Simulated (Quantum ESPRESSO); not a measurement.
## Collinear magnetic orders of TmP with Quantum ESPRESSO

A self-consistent run ends on one state, which hangs on the start. Several orders of TmP are started in Quantum ESPRESSO and their energies compared.

Main program and level: Quantum ESPRESSO 7.5; PBE with U = 6 eV on Tm f (atomic projectors); plane waves with SSSP 1.3 efficiency PBE potentials, no spin-orbit coupling.

## 1. Set-up

It takes space group Fm-3m (No. 225, cubic). Conventional cell: a = 5.576 Å, b = 5.576 Å, c = 5.576 Å, α = 90.00°, β = 90.00°, γ = 90.00°. Tm has 6 P at 2.79 Å nearest. Nearest to P lie 6 Tm at 2.79 Å. Farther neighbours are not listed.

Structure file:

```cif
data_structure
_symmetry_space_group_name_H-M 'P 1'
_symmetry_Int_Tables_number 1
_cell_length_a 3.9426
_cell_length_b 3.9426
_cell_length_c 3.9426
_cell_angle_alpha 60.000
_cell_angle_beta 60.000
_cell_angle_gamma 60.000
_cell_volume 43.33
loop_
_atom_site_label
_atom_site_type_symbol
_atom_site_fract_x
_atom_site_fract_y
_atom_site_fract_z
_atom_site_occupancy
Tm1 Tm 0.00000 0.00000 0.00000 1
P2 P 0.50000 0.50000 0.50000 1
```

The cell comes from Materials Project 2023-11-01, a database of computed structures, and need not be the stable phase.

## 2. Run 1, typed as ferro +

The signs are those of the starting moments on the seeded atoms, the atoms that are given a moment.

Contents of pw.in:

```
&CONTROL
  calculation = 'scf'
  prefix = 'pwscf'
  outdir = './tmp'
  pseudo_dir = './pseudo'
  disk_io = 'nowf'
/
&SYSTEM
  ibrav = 0
  nat = 2
  ntyp = 2
  ecutwfc = 50
  ecutrho = 400
  nbnd = 22
  occupations = 'smearing'
  smearing = 'fd'
  degauss = 0.00999582
  nspin = 2
  starting_magnetization(1) = 0.087
  starting_magnetization(2) = 0
/
&ELECTRONS
  conv_thr = 4d-09
  electron_maxstep = 150
  mixing_beta = 0.3
/
ATOMIC_SPECIES
Tm    168.9342 Tm.paw.z_23.atompaw.wentzcovitch.v1.2.upf
P      30.9738 P.pbe-n-rrkjus_psl.1.0.0.UPF
CELL_PARAMETERS angstrom
   0.0000000000    2.7878352202    2.7878352202
   2.7878352202    0.0000000000    2.7878352202
   2.7878352202    2.7878352202    0.0000000000
ATOMIC_POSITIONS crystal
Tm      0.0000000000    0.0000000000    0.0000000000
P       0.5000000000    0.5000000000    0.5000000000
K_POINTS automatic
8 8 8 0 0 0
HUBBARD {atomic}
U Tm-4f 6.0000
```

Started as:

```console
OMP_NUM_THREADS=1 mpirun -n 2 pw.x -nk 2 -in pw.in > pw.out
```

Log:

```text
Program PWSCF v.7.5 starts

     file Tm.paw.z_23.atompaw.wentzcovitch.v1.2.upf: wavefunction(s)  6S 0P 5D 0D 4F 0F renormalized
     Message from routine setup:
     using ibrav=0 with symmetry is DISCOURAGED, use correct ibrav instead

     K-points division:     npool     =       2
     Subspace diagonalization in iterative solution of the eigenvalue problem:

     G-vector sticks info
     --------------------
     sticks:   dense  smooth     PW     G-vecs:    dense   smooth      PW
     Sum        1531     757    241                39597    13851    2421

     Using Slab Decomposition

     bravais-lattice index     =            0
     lattice parameter (alat)  =       7.4504  a.u.
     unit-cell volume          =     292.4340 (a.u.)^3
     number of atoms/cell      =            2
     number of atomic types    =            2
     number of electrons       =        28.00
     number of Kohn-Sham states=           22
     kinetic-energy cutoff     =      50.0000  Ry
     charge density cutoff     =     400.0000  Ry
     scf convergence threshold =      4.0E-09
     mixing beta               =       0.3000
     number of iterations used =            8  plain     mixing
     Exchange-correlation= PBE
                           (   1   4   3   4   0   0   0)
     Hubbard projectors: atomic
     Hubbard parameters of DFT+U (Dudarev formulation) in eV:
     U(Tm-4f) =  6.0000

     Internal variables: lda_plus_u =T, lda_plus_u_kind = 0

     Internal variables: orbital_resolved =F, hub_pot_fix =F, apply_U = F

     celldm(1)=   7.450424  celldm(2)=   0.000000  celldm(3)=   0.000000
     celldm(4)=   0.000000  celldm(5)=   0.000000  celldm(6)=   0.000000

     crystal axes: (cart. coord. in units of alat)
               a(1) = (   0.000000   0.707107   0.707107 )
               a(2) = (   0.707107   0.000000   0.707107 )
               a(3) = (   0.707107   0.707107   0.000000 )

     reciprocal axes: (cart. coord. in units 2 pi/alat)
               b(1) = ( -0.707107  0.707107  0.707107 )
               b(2) = (  0.707107 -0.707107  0.707107 )
               b(3) = (  0.707107  0.707107 -0.707107 )

     PseudoPot. # 1 for Tm read from file:
     Tm.paw.z_23.atompaw.wentzcovitch.v1.2.upf
     Pseudo is Projector augmented-wave + core cor, Zval = 23.0
     Generated using ATOMPAW code
     Shape of augmentation charge: BESSEL
     Using radial grid of 1116 points,  8 beta functions with:
                l(1) =   0
                l(2) =   0
                l(3) =   1
                l(4) =   1
                l(5) =   2
                l(6) =   2
                l(7) =   3
                l(8) =   3
     Q(r) pseudized with 0 coefficients

     PseudoPot. # 2 for P  read from file:
     P.pbe-n-rrkjus_psl.1.0.0.UPF
     Pseudo is Ultrasoft + core correction, Zval =  5.0
     Generated using "atomic" code by A. Dal Corso  v.5.1
     Using radial grid of 1147 points,  6 beta functions with:
                l(1) =   0
                l(2) =   0
                l(3) =   1
                l(4) =   1
                l(5) =   2
                l(6) =   2
     Q(r) pseudized with 0 coefficients

     atomic species   valence    mass     pseudopotential
     Tm               23.00   168.93420     Tm( 1.00)
     P                 5.00    30.97380     P ( 1.00)

     Starting magnetic structure
     atomic species   magnetization
     Tm              0.087
     P               0.000

     48 Sym. Ops., with inversion, found

   Cartesian axes

     site n.     atom                  positions (alat units)
         1        Tm     tau(   1) = (   0.0000000   0.0000000   0.0000000  )
         2        P      tau(   2) = (   0.7071068   0.7071068   0.7071068  )

     number of k points=    29  Fermi-Dirac smearing, width (Ry)=  0.0100
                       cart. coord. in units 2pi/alat
        k(    1) = (   0.0000000   0.0000000   0.0000000), wk =   0.0019531
        k(    2) = (   0.0883883   0.0883883  -0.0883883), wk =   0.0156250
        k(    3) = (   0.1767767   0.1767767  -0.1767767), wk =   0.0156250
        k(    4) = (   0.2651650   0.2651650  -0.2651650), wk =   0.0156250
        k(    5) = (  -0.3535534  -0.3535534   0.3535534), wk =   0.0078125
        [... 24 further k-points ...]

     Dense  grid:    39597 G-vectors     FFT dimensions: (  48,  48,  48)

     Smooth grid:    13851 G-vectors     FFT dimensions: (  36,  36,  36)

     Generating pointlists ...
     new r_m :   0.2917 (alat units)  2.1732 (a.u.) for type    1
     new r_m :   0.2917 (alat units)  2.1732 (a.u.) for type    2

     Initial potential from superposition of free atoms

     starting charge      27.9955, renormalised to      28.0000

     STARTING HUBBARD OCCUPATIONS:

     =================== HUBBARD OCCUPATIONS ===================
     ------------------------ ATOM    1 ------------------------
     Tr[ns(  1)] (up, down, total) =   7.00000  5.00000 12.00000
     Atomic magnetic moment for atom   1 =   2.00000
     [... lines left out ...]
     Number of occupied Hubbard levels =   12.0000

     Atomic wfc used for Hubbard projectors are NOT orthogonalized

     Starting wfcs are   36 randomized atomic wfcs
     Checking if some PAW data can be deallocated...

     Self-consistent Calculation

     iteration #  1     ecut=    50.00 Ry     beta= 0.30
     Davidson diagonalization with overlap
     ethr =  1.00E-02,  avg # of iterations =  6.6

     =================== HUBBARD OCCUPATIONS ===================
     ------------------------ ATOM    1 ------------------------
     Tr[ns(  1)] (up, down, total) =   7.00366  6.95255 13.95621
     Atomic magnetic moment for atom   1 =   0.05111
     [... lines left out ...]
     Number of occupied Hubbard levels =   13.9562

     total energy              =    -959.36342031 Ry
     estimated scf accuracy    <       1.61351823 Ry

     total magnetization       =     0.33 Bohr mag/cell
     absolute magnetization    =     0.33 Bohr mag/cell

     iteration #  2     ecut=    50.00 Ry     beta= 0.30
     Davidson diagonalization with overlap
     ethr =  5.76E-03,  avg # of iterations =  3.0

     total energy              =    -957.92201531 Ry
     estimated scf accuracy    <      22.40289662 Ry

     total magnetization       =     3.72 Bohr mag/cell
     absolute magnetization    =     3.83 Bohr mag/cell

     iteration #  3     ecut=    50.00 Ry     beta= 0.30
     Davidson diagonalization with overlap
     ethr =  5.76E-03,  avg # of iterations =  2.0

     total energy              =    -960.24032854 Ry
     estimated scf accuracy    <       0.30946683 Ry

     total magnetization       =     0.66 Bohr mag/cell
     absolute magnetization    =     0.66 Bohr mag/cell

     [... further iterations left out ...]

     iteration # 25     ecut=    50.00 Ry     beta= 0.30
     Davidson diagonalization with overlap
     ethr =  5.39E-10,  avg # of iterations =  1.0

     total energy              =    -960.33976803 Ry
     estimated scf accuracy    <       0.00000003 Ry

     total magnetization       =     1.48 Bohr mag/cell
     absolute magnetization    =     1.48 Bohr mag/cell

     iteration # 26     ecut=    50.00 Ry     beta= 0.30
     Davidson diagonalization with overlap
     ethr =  9.46E-11,  avg # of iterations =  1.0

     total energy              =    -960.33976803 Ry
     estimated scf accuracy    <          5.4E-09 Ry

     total magnetization       =     1.48 Bohr mag/cell
     absolute magnetization    =     1.48 Bohr mag/cell

     iteration # 27     ecut=    50.00 Ry     beta= 0.30
     Davidson diagonalization with overlap
     ethr =  1.92E-11,  avg # of iterations =  1.3

     total energy              =    -960.33976803 Ry
     estimated scf accuracy    <          5.9E-09 Ry

     total magnetization       =     1.48 Bohr mag/cell
     absolute magnetization    =     1.48 Bohr mag/cell

     iteration # 28     ecut=    50.00 Ry     beta= 0.30
     Davidson diagonalization with overlap
     ethr =  1.92E-11,  avg # of iterations =  1.0

     Magnetic moment per site  (integrated on atomic sphere of radius R)
     atom   1 (R=0.292)  charge= 20.6256  magn=  1.3771
     atom   2 (R=0.292)  charge=  3.9311  magn=  0.0658

     End of self-consistent calculation

     =================== HUBBARD OCCUPATIONS ===================
     ------------------------ ATOM    1 ------------------------
     Tr[ns(  1)] (up, down, total) =   6.97752  5.65281 12.63033
     Atomic magnetic moment for atom   1 =   1.32471
     [... lines left out ...]
     Number of occupied Hubbard levels =   12.6303

     [... lines left out ...]
     the Fermi energy is    11.4447 ev

!    total energy              =    -960.33976803 Ry
     estimated scf accuracy    <          5.3E-10 Ry
     smearing contrib. (-TS)   =      -0.03103823 Ry
     internal energy E=F+TS    =    -960.30872979 Ry

     The total energy is F=E-TS. E is the sum of the following terms:
     one-electron contribution =    -323.19509520 Ry
     hartree contribution      =     155.32046393 Ry
     xc contribution           =     -40.12570849 Ry
     ewald contribution        =    -264.85595562 Ry
     Hubbard energy            =       0.24476864 Ry
     one-center paw contrib.   =    -487.69720305 Ry

     total magnetization       =     1.48 Bohr mag/cell
     absolute magnetization    =     1.48 Bohr mag/cell

     convergence has been achieved in  28 iterations

=------------------------------------------------------------------------------=
   JOB DONE.
=------------------------------------------------------------------------------=
```

The job ended after 93 s (2 MPI ranks of Arm Neoverse V2, shared host; peak memory 0.55 GiB).

Spin moment in the atom's sphere by atom:

```csv
atom,spin moment in the atom's sphere (μB)
Tm1,1.38
P2,0.07
```

Numbers from this step:

```yaml
smearing_term_ts: 0.4223 eV
magnetization: 1.484 μB
absolute_magnetization: 1.484 μB
final_state: ferromagnetic
```

(Part 1 of 2 ends here.)

[Logs and program files are shortened in this print: banners, set-up blocks, solver, clock and traceback lines can be left out without a mark of their own.]

[Logs are printed without paths, hosts, clocks, repeated set-up lines and the standing remarks that a program may print on its own settings, such as how far it seeks lower states.]

[Hosts, paths, dates, database ids (printed as entryN), source tags and the programs' standing remarks are cut or masked in the printed files.]

[Where a cell is said to come from a database of computed structures, the database is the Materials Project.]
